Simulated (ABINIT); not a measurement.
## MoSe2 (P6_3/mmc): making up for missing bands

Wanted: gap and time of MoSe2 (P6_3/mmc) with truncated and completed band sums.

Method: PBE and many-body steps on it, plane waves, in ABINIT 10.8.3.

The database entry behind the starting cell has ideal inner coordinates that were not refined, so it need not match the best structure at ambient conditions.

## 1. Set-up

The structure is hexagonal, space group P6_3/mmc (No. 194). Conventional cell: a = 3.288 Å, b = 3.288 Å, c = 12.900 Å, α = 90.00°, β = 90.00°, γ = 120.00°. Mo has 6 Se at 2.49 Å nearest. Se has 3 Mo at 2.49 Å nearest. Farther neighbours and most contacts between anions are not listed.

The cell and positions come from the Crystallography Open Database and are kept as given unless a step says otherwise.

## 2. Empty states on the mesh, 3×3×1 mesh, 233 bands

This step: ABINIT 10.8.3; DFT, PBE, plane waves, norm-conserving pseudopotentials.

The sums over transitions need many empty states on a uniform mesh; this step solves for them.

File run.abi:

```
acell 3*1.0 Angstrom
rprim 
  3.287999999975 0.000000000006 0.000000000000
  -1.643999999993 2.847491527619 0.000000000000
  0.000000000000 0.000000000000 12.900000000000
ntypat 2
znucl 42 34
natom 6
typat 1 1 2 2 2 2
xred 
  0.333333333333 0.666666666667 0.250000000000
  0.666666666667 0.333333333333 0.750000000000
  0.333333333333 0.666666666667 0.625000000000
  0.666666666667 0.333333333333 0.125000000000
  0.333333333333 0.666666666667 0.875000000000
  0.666666666667 0.333333333333 0.375000000000
pp_dirpath "pseudos"
pseudos "Mo.upf, Se.upf"
ecut 39
ngkpt 3 3 1
nshiftk 1
shiftk 0 0 0
kptopt 1
chksymbreak 0
iscf -2
irdden 1
istwfk *1
nband 233
nbdbuf 20
tolwfr 1e-09
nstep 60
prtvol 0
indata_prefix "in"
outdata_prefix "out"
tmpdata_prefix "tmp"
```

On the command line:

```
OMP_NUM_THREADS=1 mpirun -n 8 abinit run.abi > log
```

Numbers of over 12 decimals in the logs are rounded to 6 here.

The log of the run:

```text
.Version 10.8.3 of ABINIT. v10.8.2 released Aug 2026.

 Symmetries : space group P6_3/m m c (#194); Bravais hP (primitive hexag.)
[... echo of the input left out ...]
== DATASET  1 ==================================================================
-   mpi_nproc: 8, omp_nthreads: 1 (-1 if OMP is not activated)
-    --> not optimal distribution: autoparal keyword recommended in input file <--

--- !DatasetInfo
iteration_state: {dtset: 1, }
dimensions: {natom: 6, nkpt: 3, mband: 233, nsppol: 1, nspinor: 1, nspden: 1, mpw: 9531, }
cutoff_energies: {ecut:  39.0, pawecutdg:  -1.0, }
[...]
2.60219    2.60219    2.61268    2.61268    2.61451    2.61451    2.62061    2.62154
   2.62830    2.65382    2.68384    2.68387    2.69627    2.69641    2.70731    2.71117
   2.71725
 prteigrs : prtvol=0 or 1, do not print more k-points.

== END DATASET(S) ==============================================================
================================================================================

 -outvars: echo values of variables after computation  --------
            nband         233
             nkpt           3
          spgroup         194
 [... the other variables as echoed above ...]

 Calculation completed.
```

The job ended after 1.7 min (8 MPI ranks of Arm Neoverse V2, shared host; peak memory 0.71 GiB; 14 min of CPU time).

Numbers from this step:

* gap: 0.8833 eV
* k of the valence top: 0, 0, 0
* k of the conduction bottom: 0.3333, 0.3333, 0
* least direct gap: 1.376 eV
* k points computed: 3
* lowest point of the top converged band, above the valence top: 61.1810 eV

On this mesh the gap is 0.883 eV.

The density comes from a self-consistent run that is not shown.

## 3. Screening, 3×3×1 mesh, 213 bands, screening to 152.4 eV

The RPA dielectric matrix is built and inverted for each q.

This step: RPA screening on PBE, plane waves, norm-conserving pseudopotentials.

run.abi: that of step 2 with these lines changed.

```diff
@@ -24,10 +24,11 @@
 chksymbreak 0
-iscf -2
-irdden 1
 istwfk *1
-nband 233
-nbdbuf 20
-tolwfr 1e-09
-nstep 60
-prtvol 0
+occopt 1
+irdwfk 1
+optdriver 3
+nband 213
+ecuteps 5.6
+inclvkb 2
+awtr 1
+symchi 1
 indata_prefix "in"
```

The log of the run:

```text
.Version 10.8.3 of ABINIT. v10.8.2 released Aug 2026.

 Symmetries : space group P6_3/m m c (#194); Bravais hP (primitive hexag.)
[... echo of the input left out ...]
== DATASET  1 ==================================================================
-   mpi_nproc: 8, omp_nthreads: 1 (-1 if OMP is not activated)

--- !DatasetInfo
iteration_state: {dtset: 1, }
dimensions: {natom: 6, nkpt: 3, mband: 213, nsppol: 1, nspinor: 1, nspden: 1, mpw: 9531, }
cutoff_energies: {ecut:  39.0, pawecutdg:  -1.0, }
electrons: {nelect:   9.20000000E+01, charge:   0.00000000E+00, occopt:   1.00000000E+00, tsmear:   1.00000000E-02, }

 SCREENING: Calculation of the susceptibility and dielectric matrices

 Based on a program developped by R.W. Godby, V. Olevano, G. Onida, and L. Reining.
 Incorporated in ABINIT by V. Olevano, G.-M. Rignanese, and M. Torrent.
.Using double precision arithmetic ; gwpc =  8

[... cell and pseudopotentials left out ...]
--------------------------------------------------------------------------------

 ==== K-mesh for the wavefunctions ====
 Number of points in the irreducible wedge :     3
[... list of points left out ...]
 Together with 24 symmetry operations and time-reversal symmetry
 yields     9 points in the full Brillouin Zone.

 ==== Q-mesh for the screening function ====
 Number of points in the irreducible wedge :     3
[... list of points left out ...]
 Together with 24 symmetry operations and time-reversal symmetry
 yields     9 points in the full Brillouin Zone.

 setmesh: FFT mesh size selected  =    24x   24x   96
          total number of points  =        55296

 vcoul_init : cutoff-mode = AUXILIARY_FUNCTION
 q-points for optical limit:   1
     1)      0.000010    0.000020    0.000030

- screening: taking advantage of time-reversal symmetry
- Maximum band index for partially occupied states nbvw = 46
- Remaining bands to be divided among processors   nbcw = 167
- Number of bands treated by each node ~20

 Number of electrons calculated from density =   92.0000; Expected =   92.0000
 average of density, n =  0.112877
 r_s =    1.2836
 omega_plasma =   32.4085 [eV]

 calculating chi0 at frequencies [eV] :
  1    0.000000E+00    0.000000E+00
  2    0.000000E+00    3.240852E+01

--------------------------------------------------------------------------------
  q-point number  1        q = ( 0.000000, 0.000000, 0.000000) [r.l.u.]
--------------------------------------------------------------------------------
[... chi0 elements left out ...]
 For q-point:  0.000010 0.000020 0.000030
  dielectric constant =  18.5767
  dielectric constant without local fields =  21.0246

  Average fulfillment of the sum rule on Im[epsilon] for q-point    1 :     62.59  [%]
[... wings left out ...]
  q-point number  2        q = ( 0.333333, 0.000000, 0.000000) [r.l.u.]
--------------------------------------------------------------------------------
[... chi0 elements left out ...]
  Average fulfillment of the sum rule on Im[epsilon] for q-point    2 :     59.60  [%]

 [... 1 further q-points ...]
```

Wall time 42 s (8 MPI ranks); peak memory 2.7 GiB.

Numbers from this step:

| Item | Value |
| --- | --- |
| ε∞ with local fields, on this mesh, along the program's q direction | 18.58 |
| the same without local fields | 21.02 |
| plasma frequency | 32.41 eV |
| plane waves in the screening matrix | 523 |

Local fields lower ε∞ by 12 %. On a Γ-centred mesh this coarse the value itself is usually too large, while a short band sum pulls it down.

## 4. 213 bands

The self-energy is evaluated for the states that the input lists, and the levels follow from it, in one-shot runs by the linearised quasiparticle equation.

This step: G0W0 on PBE, plane waves, norm-conserving pseudopotentials.

run.abi: that of step 3 with these lines changed.

```diff
@@ -27,8 +27,17 @@
 irdwfk 1
-optdriver 3
+optdriver 4
 nband 213
+gwcalctyp 0
+ecutsigx 39
+symsigma 1
+nkptgw 2
+kptgw 
+  0.0000000000 0.0000000000 0.0000000000
+  0.3333333333 0.3333333333 0.0000000000
+bdgw 
+  45 48
+  45 48
 ecuteps 5.6
-inclvkb 2
-awtr 1
-symchi 1
+irdscr 1
+ppmodel 1
 indata_prefix "in"
```

The log of the run:

```text
.Version 10.8.3 of ABINIT. v10.8.2 released Aug 2026.

 Symmetries : space group P6_3/m m c (#194); Bravais hP (primitive hexag.)
[... echo of the input left out ...]
== DATASET  1 ==================================================================
-   mpi_nproc: 8, omp_nthreads: 1 (-1 if OMP is not activated)

--- !DatasetInfo
iteration_state: {dtset: 1, }
dimensions: {natom: 6, nkpt: 3, mband: 213, nsppol: 1, nspinor: 1, nspden: 1, mpw: 9531, }
cutoff_energies: {ecut:  39.0, pawecutdg:  -1.0, }
electrons: {nelect:   9.20000000E+01, charge:   0.00000000E+00, occopt:   1.00000000E+00, tsmear:   1.00000000E-02, }

 SIGMA: Calculation of the GW corrections

 Based on a program developped by R.W. Godby, V. Olevano, G. Onida, and L. Reining.
 Incorporated in ABINIT by V. Olevano, G.-M. Rignanese, and M. Torrent.
.Using double precision arithmetic ; gwpc =  8

[... cell and pseudopotentials left out ...]
--------------------------------------------------------------------------------

 ==== K-mesh for the wavefunctions ====
 Number of points in the irreducible wedge :     3
[... list of points left out ...]
 Together with 24 symmetry operations and time-reversal symmetry
 yields     9 points in the full Brillouin Zone.

 ==== Q-mesh for screening function ====
 Number of points in the irreducible wedge :     3
[... list of points left out ...]
 Together with 24 symmetry operations and time-reversal symmetry
 yields     9 points in the full Brillouin Zone.

 vcoul_init : cutoff-mode = AUXILIARY_FUNCTION
 q-points for optical limit:   1
     1)      0.000010    0.000020    0.000030
 setmesh: FFT mesh size selected  =    32x   32x  144
          total number of points  =       147456

 Number of electrons calculated from density =   92.0000; Expected =   92.0000
 average of density, n =  0.112877
 r_s =    1.2836
 omega_plasma =   32.4085 [eV]

 === KS Band Gaps ===
  >>>> For spin  1
   Minimum direct gap =   1.3759 [eV], located at k-point      :   0.3333  0.3333  0.0000
   Fundamental gap    =   0.8834 [eV], Top of valence bands at :   0.0000  0.0000  0.0000
                                       Bottom of conduction at :   0.3333  0.3333  0.0000
 SIGMA fundamental parameters:
 PLASMON POLE MODEL  1
 number of plane-waves for SigmaX                 9531
 number of plane-waves for SigmaC and W            523
 number of plane-waves for wavefunctions          9531
 number of bands                                   213
 number of independent spin polarizations            1
 number of spinorial components                      1
 number of k-points in IBZ                           3
 number of q-points in IBZ                           3
 number of symmetry operations                      24
 number of k-points in BZ                            9
 number of q-points in BZ                            9
 number of frequencies for dSigma/dE                 9
 frequency step for dSigma/dE [eV]                0.25
 number of omega for Sigma on real axis              0
 max omega for Sigma on real axis  [eV]           0.00
 zcut for avoiding poles [eV]                     0.10

 EPSILON^-1 parameters (SCR file):
 dimension of the eps^-1 matrix on file            523
 dimension of the eps^-1 matrix used               523
 number of plane-waves for wavefunctions          9531
 number of bands                                   213
 number of q-points in IBZ                           3
 number of frequencies                               2
 number of real frequencies                          1
 number of imag frequencies                          1

 matrix elements of self-energy operator (all in [eV])

 Perturbative Calculation

--- !SelfEnergy_ee
iteration_state: {dtset: 1, }
kpoint     : [   0.000,    0.000,    0.000, ]
spin       : 1
KS_gap     :    2.404
QP_gap     :    2.526
Delta_QP_KS:    0.122
data: !SigmaeeData |
     Band     E0 <VxcDFT>   SigX SigC(E0)      Z dSigC/dE  Sig(E)    E-E0       E
       45   7.224 -14.273 -17.960   2.371   0.797  -0.254 -15.322  -1.049   6.175
       46   8.099 -16.731 -17.948   1.093   0.782  -0.280 -16.828  -0.097   8.002
       47  10.503 -15.998 -12.335  -3.631   0.791  -0.264 -15.973   0.025  10.528
       48  10.503 -15.998 -12.335  -3.631   0.791  -0.264 -15.973   0.025  10.528

--- !SelfEnergy_ee
iteration_state: {dtset: 1, }
kpoint     : [   0.333,    0.333,    0.000, ]
spin       : 1
KS_gap     :    1.376
QP_gap     :    2.042
Delta_QP_KS:    0.666
data: !SigmaeeData |
     Band     E0 <VxcDFT>   SigX SigC(E0)      Z dSigC/dE  Sig(E)    E-E0       E
       45   7.434 -16.193 -17.607   1.388   0.780  -0.282 -16.214  -0.020   7.413
       46   7.606 -16.671 -18.081   1.393   0.779  -0.283 -16.684  -0.013   7.594
       47   8.982 -17.492 -12.803  -3.847   0.775  -0.290 -16.839   0.653   9.636
       48   8.982 -17.492 -12.803  -3.847   0.775  -0.290 -16.839   0.653   9.636

== END DATASET(S) ==============================================================
================================================================================

 -outvars: echo values of variables after computation  --------
           etotal      0.0000000000E+00
            nband         213
             nkpt           3
          spgroup         194
 [... the other variables as echoed above ...]

 Calculation completed.
```

It took 13 s on 8 MPI ranks; peak memory 2 GiB.

This step gave:

| Item | Value |
| --- | --- |
| G0W0 gap on the points computed | 1.634 eV |
| starting gap on the mesh | 0.8833 eV |
| k of the valence top | 0, 0, 0 |
| k of the conduction bottom | 0.3333, 0.3333, 0 |
| Z at the valence top | 0.782 |
| Z at the conduction bottom | 0.775 |
| least direct G0W0 gap on the computed points | 2.042 eV |

The gap on the mesh goes from 0.88 eV to 1.63 eV, a correction of +0.75 eV.

## 5. Screening, 3×3×1 mesh, 60 bands, screening to 152.4 eV

This step: RPA screening on PBE, plane waves, norm-conserving pseudopotentials.

run.abi: that of step 4 with these lines changed.

```diff
@@ -27,17 +27,8 @@
 irdwfk 1
-optdriver 4
-nband 213
-gwcalctyp 0
-ecutsigx 39
-symsigma 1
-nkptgw 2
-kptgw 
-  0.0000000000 0.0000000000 0.0000000000
-  0.3333333333 0.3333333333 0.0000000000
-bdgw 
-  45 48
-  45 48
+optdriver 3
+nband 60
 ecuteps 5.6
-irdscr 1
-ppmodel 1
+inclvkb 2
+awtr 1
+symchi 1
 indata_prefix "in"
```

The log of the run:

```text
.Version 10.8.3 of ABINIT. v10.8.2 released Aug 2026.

 Symmetries : space group P6_3/m m c (#194); Bravais hP (primitive hexag.)
[... echo of the input left out ...]
== DATASET  1 ==================================================================
-   mpi_nproc: 8, omp_nthreads: 1 (-1 if OMP is not activated)

--- !DatasetInfo
iteration_state: {dtset: 1, }
dimensions: {natom: 6, nkpt: 3, mband: 60, nsppol: 1, nspinor: 1, nspden: 1, mpw: 9531, }
cutoff_energies: {ecut:  39.0, pawecutdg:  -1.0, }
electrons: {nelect:   9.20000000E+01, charge:   0.00000000E+00, occopt:   1.00000000E+00, tsmear:   1.00000000E-02, }

 SCREENING: Calculation of the susceptibility and dielectric matrices

 Based on a program developped by R.W. Godby, V. Olevano, G. Onida, and L. Reining.
 Incorporated in ABINIT by V. Olevano, G.-M. Rignanese, and M. Torrent.
.Using double precision arithmetic ; gwpc =  8

[... cell and pseudopotentials left out ...]
--------------------------------------------------------------------------------

 ==== K-mesh for the wavefunctions ====
 Number of points in the irreducible wedge :     3
[... list of points left out ...]
 Together with 24 symmetry operations and time-reversal symmetry
 yields     9 points in the full Brillouin Zone.

 ==== Q-mesh for the screening function ====
 Number of points in the irreducible wedge :     3
[... list of points left out ...]
 Together with 24 symmetry operations and time-reversal symmetry
 yields     9 points in the full Brillouin Zone.

 setmesh: FFT mesh size selected  =    24x   24x   96
          total number of points  =        55296

 vcoul_init : cutoff-mode = AUXILIARY_FUNCTION
 q-points for optical limit:   1
     1)      0.000010    0.000020    0.000030

- screening: taking advantage of time-reversal symmetry
- Maximum band index for partially occupied states nbvw = 46
- Remaining bands to be divided among processors   nbcw = 14
- Number of bands treated by each node ~1

 Number of electrons calculated from density =   92.0000; Expected =   92.0000
 average of density, n =  0.112877
 r_s =    1.2836
 omega_plasma =   32.4085 [eV]

 calculating chi0 at frequencies [eV] :
  1    0.000000E+00    0.000000E+00
  2    0.000000E+00    3.240852E+01

--------------------------------------------------------------------------------
  q-point number  1        q = ( 0.000000, 0.000000, 0.000000) [r.l.u.]
--------------------------------------------------------------------------------
[... chi0 elements left out ...]
 For q-point:  0.000010 0.000020 0.000030
  dielectric constant =  17.9714
  dielectric constant without local fields =  20.5385

  Average fulfillment of the sum rule on Im[epsilon] for q-point    1 :     25.61  [%]
[... wings left out ...]
  q-point number  2        q = ( 0.333333, 0.000000, 0.000000) [r.l.u.]
--------------------------------------------------------------------------------
[... chi0 elements left out ...]
  Average fulfillment of the sum rule on Im[epsilon] for q-point    2 :     18.12  [%]

 [... 1 further q-points ...]
```

Wall time 8.2 s (8 MPI ranks); peak memory 2.1 GiB; 65 s of CPU time.

This step gave:

```
ε∞ with local fields, on this mesh, along the program's q direction : 17.97
the same without local fields                                       : 20.54
plasma frequency                                                    : 32.41 eV
plane waves in the screening matrix                                 : 523
```

(Part 1 of 2 ends here.)

[Paths, hosts, dates, memory and timing lines, banners, echoed tables and standing remarks are left out of the program output.]

[Logs are printed without paths, hosts, clocks, repeated set-up lines and the standing remarks that a program may print on its own settings, such as how far it seeks lower states.]

[Runs of the session that timed out or met a known fault of the program may be left out.]

[Hosts, paths, dates, database ids (printed as entryN), source tags and the programs' standing remarks are cut or masked in the printed files.]

[G0W0 gaps are taken among the corrected bands and points alone; a level outside them can change the order at an edge.]

[Where the unnamed code stands beside ABINIT at settings called matched, ABINIT's density can come from a denser mesh and the files from another edition; pairs whose starting gaps differed by over 0.03 eV were left out, so agreement reads better than it is.]
